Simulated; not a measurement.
# The complex V_Al-H in Al2O3 (R-3c) at charge −2, part 2 of 2

One charge state (−2) of a complex in Al2O3 (R-3c), run in a cell of 80 host atoms with 1 Al taken out and 1 H put in.

Plane-wave PAW DFT, PBEsol; relaxation and single points of a defect supercell at fixed charge in a uniform background.

So far. Step 2 (Relaxing the atoms, PBEsol): Neighbours of the added atoms: H80: O48 1.00, O25 2.11, O19 2.21 Å.

## 3. Levels and charges at this geometry

Level of this step: plane-wave PAW DFT, PBEsol; single point of a charged defect supercell on the structure relaxed with PBEsol.

The relaxed structure is kept and the sampling changed to a 2×2×2 shifted mesh. This run also reports how far each state near the gap is spread.

The sampling is now a 2×2×2 shifted mesh.

The input, qm2.point/input.yaml:

```yaml
crystal:
  checkpoint: "../qm2.relax.run"
  host: checkpoint
total_charge: -2
basis:
  ecutwfc: 420
  xc_grid: 2
hamiltonian:
  xc: pbesol
kpoints:
  mp_grid: { grid: [2, 2, 2], shift: [0.5, 0.5, 0.5] }
scf:
  occupations: { method: fermi_dirac, width: 0.01 }
  max_iter: 80
output:
  forces: true
  eigenvalues: true
  charged_corrections:
    epsilon: [3.3, 3.3, 3.26]
    static_epsilon: [9.72, 9.72, 11.81]
    defect_position: [0.426048, 0.426048, 0.426048]
  eigenstates: { localisation: true }
  populations: true
checkpoint:
  read: "../qm2.relax.run"
  write: "../qm2.point.run"
  compress: false
  write_wavefunctions: false
  write_every: 100000
```

On the command line:

```
$ dft run input.yaml --threads 8 --pin off --max-ram 22609MiB --backend cpu --events-out ev --progress --plain --runs-dir out
```

Numbers of over 12 decimals in the logs are rounded to 6 here.

What it wrote:

```text
[...]
crystal.checkpoint: the structure is that of <dir>, a `relax` run, at its step 8: its result, under pbesol at a charge of -2 e; 80 atoms read, 0 with a starting moment; crystal.structure_sha256 for this input is
[...]
Crystal: 80 atoms, lattice volume = 684.980 Å³
Basis set: ecut = 420 eV, 13367 PW (Γ), exchange–correlation on 144×144×144 points (8 copies of the dense FFT grid, shifted against one another)
Bands: 272, of which v1, the nominal top of the filled ones, is band 192 counted from 1 (191 counted from 0)
Symmetry: 1 space group operations
[...]
k-points: 4 of 8 (time reversal used)
[...]
SCF iter   6: F=-43297.121162 eV  HF=-43297.121162 eV  |F-HF|=1.99e-9  |Δ(HF+E_count)|=   8.37e-8  Δρ=1.21e-6  dr2=7.67e-9  ethr=2.60e-11  ⟨swp⟩=3.0  Hψ=3568  notcnv=0
SCF 1 converged in 6 iterations: F = -43297.121162 eV  dr2 = 7.67e-9
[...]
SCF converged after 6 iterations
Free energy (F): -43297.121162 eV
[...]
Internal energy: -43297.121162 eV  (E = F + TS)
E sigma→0 (E₀):  -43297.121162 eV
Fermi energy:    10.784162 eV
[...]
--- Forces (eV/Å), atoms counted from 1 ---
  atom   1  Al     0.00020847    -0.00197984    -0.00085776
  atom   2  Al    -0.00103653    -0.00060022     0.00279260
  [... 14 atoms left out ...]
  atom  17  O     -0.00439396     0.00498320     0.00633747
  [... 1 atom left out ...]
  atom  19  O     -0.00425128     0.01217654    -0.01378440
  [... 4 atoms left out ...]
  atom  24  O      0.00227975    -0.00031319     0.00659223
  atom  25  O      0.01645755    -0.00510371    -0.01820226
  [... 6 atoms left out ...]
  atom  32  Al     0.00097004     0.00141439    -0.00000232
  [... 13 atoms left out ...]
  atom  46  O     -0.00814935    -0.00163530     0.00611796
  [... 1 atom left out ...]
  atom  48  O      0.02417032    -0.00636045     0.00106967
  [... 13 atoms left out ...]
  atom  62  Al     0.00119288    -0.00066851     0.00110211
  [... 17 atoms left out ...]
  atom  80  H     -0.03336657    -0.00173458     0.00425718
  max |Σ_I F_I| component: 5.92e-6 eV/Å
[...]
F Makov-Payne    = n/a  (the rows are of the electrons' constant alone; dft place-levels tells what screens the charge)
[...]
--- Band table (eV) ---
[...]
[... further k-points left out ...]
--- Löwdin populations: 80 sites ---
  site symbol       q [e]
     0     Al      1.7545
     1     Al      1.7518
  [... 14 atoms left out ...]
    16      O      6.8344
  [... 1 atom left out ...]
    18      O      6.8393
  [... 4 atoms left out ...]
    23      O      6.8337
    24      O      6.8367
  [... 6 atoms left out ...]
    31     Al      1.7427
  [... 13 atoms left out ...]
    45      O      6.8383
  [... 1 atom left out ...]
    47      O      6.6661
  [... 13 atoms left out ...]
    61     Al      1.7463
  [... 17 atoms left out ...]
    79      H      0.5872
  spilling = 0.008298 (of n_electrons = 384.000000)
```

It took 35 s on 8 threads of Arm Neoverse V2, shared host; peak memory 3.7 GiB; 4.5 min of CPU time.

Under PBEsol at a 2×2×2 shifted mesh the largest force component on this structure is 0.03 eV/Å.

States next to the filling edge at the first k-point, on the run's own zero (eigenstates.tsv). The participation number counts the atoms that a state is spread over, of 80; bands count from 0.

| spin | band | energy (eV) | occupation | participation | largest share on | share |
| --- | --- | --- | --- | --- | --- | --- |
| both | 186 | 7.210 | 2.00 | 33.2 | O19 | 0.07 |
| both | 187 | 7.410 | 2.00 | 10.2 | O25 | 0.25 |
| both | 188 | 7.674 | 2.00 | 7.4 | O17 | 0.30 |
| both | 189 | 7.714 | 2.00 | 6.9 | O46 | 0.30 |
| both | 190 | 7.788 | 2.00 | 3.7 | O24 | 0.50 |
| both | 191 | 7.905 | 2.00 | 7.4 | O19 | 0.27 |
| both | 192 | 13.659 | 0.00 | 78.8 | O57 | 0.02 |
| both | 193 | 15.131 | 0.00 | 78.2 | H80 | 0.02 |
| both | 194 | 16.130 | 0.00 | 62.5 | H80 | 0.03 |
| both | 195 | 16.268 | 0.00 | 46.6 | H80 | 0.08 |
| both | 196 | 16.361 | 0.00 | 71.0 | Al30 | 0.02 |

Under PBEsol at the first k-point of a 2×2×2 shifted mesh, the highest filled state is spread over 7 of 80 atoms, and the lowest empty one, 5.75 eV above it, is spread over 79 of 80 atoms.

Valence electrons by atom (Löwdin), nearest atoms first, with the excess over far atoms of the same element, which can also hold differences between inequivalent host sites (the log counts sites from 0):

| atom | distance from the centre (Å) | electrons | excess |
| --- | --- | --- | --- |
| H80 | 1.02 | 0.587 | - |
| O48 | 1.87 | 6.666 | -0.121 |
| O25 | 1.97 | 6.837 | 0.049 |
| O19 | 1.97 | 6.839 | 0.052 |
| O46 | 2.11 | 6.838 | 0.051 |
| O17 | 2.12 | 6.834 | 0.047 |
| O24 | 2.12 | 6.834 | 0.046 |
| Al1 | 2.45 | 1.754 | 0.003 |

From the caveats of place-levels on the PBEsol run of this state at a 2×2×2 shifted mesh, each cut to its opening words:

- charge −2: it parts from the run at its places by a charge that spreads by about 2.5 Å along one vector (1.4 Å or more is wide), by its potential at epsilon [3.3, 3.3, [...]
- charge −2: its displacements don't fall off away from the defect: farther atoms stand 0.017 Å off the host's places

## 4. What came out

```json
{
 "charge": "−2",
 "total moment": "none, the run has no spin polarisation",
 "energy gained in the first finished relaxation of this state as set up": "4.77 eV, from the start as set up",
 "largest displacement from the places given at the start": "0.40 Å",
 "atoms nearest to the centre": "H 1.02, O 1.87, O 1.97, O 1.97, O 2.11, O 2.12, O 2.12 Å",
 "highest filled state at the first k-point": "spread over 7 of 80 atoms",
 "lowest empty state at the first k-point": "5.75 eV above it, spread over 79 of 80 atoms"
}
```

What this shows: At charge −2 the cell relaxes by 4.77 eV from its start (a figure that depends in part on that start) in its first finished relaxation; after the last one (PBEsol) atoms stand up to 0.40 Å from the places given at the start; at the first k-point the highest filled state is spread over 7 of 80 atoms and the lowest empty one lies 5.75 eV above it. place-levels (PBEsol) holds charge −2 at 0 μB (lowest) and 2 μB (6.37 eV over the lowest), and puts (−1/−2) at 1.16 eV above the valence top, with a gap of 6.03 eV. The energy fell by 4.765 eV from the randomly displaced start; against the sites as typed, H80 ends farthest off, by 0.40 Å, once the mean shift is taken out. Against a neutral run at the same places, place-levels reads the difference in charge as wide (2.51 Å where it is widest against the cell, wide from 1.36 Å); the carrier so read can be that of either run. Limits: PBEsol makes the gap too small and tends to spread out bound carriers.

[Logs are printed without paths, hosts, clocks, repeated set-up lines and the standing remarks that a program may print on its own settings, such as how far it seeks lower states.]

[Hosts, paths, dates, database ids (printed as entryN), source tags and the programs' standing remarks are cut or masked in the printed files.]

[A defect's name tells the site on which it was built; relaxed atoms can leave that site.]

[For some hosts the program warned that the k-mesh of the response run may be too coarse for force constants and the static dielectric constant; such warnings are not shown here.]
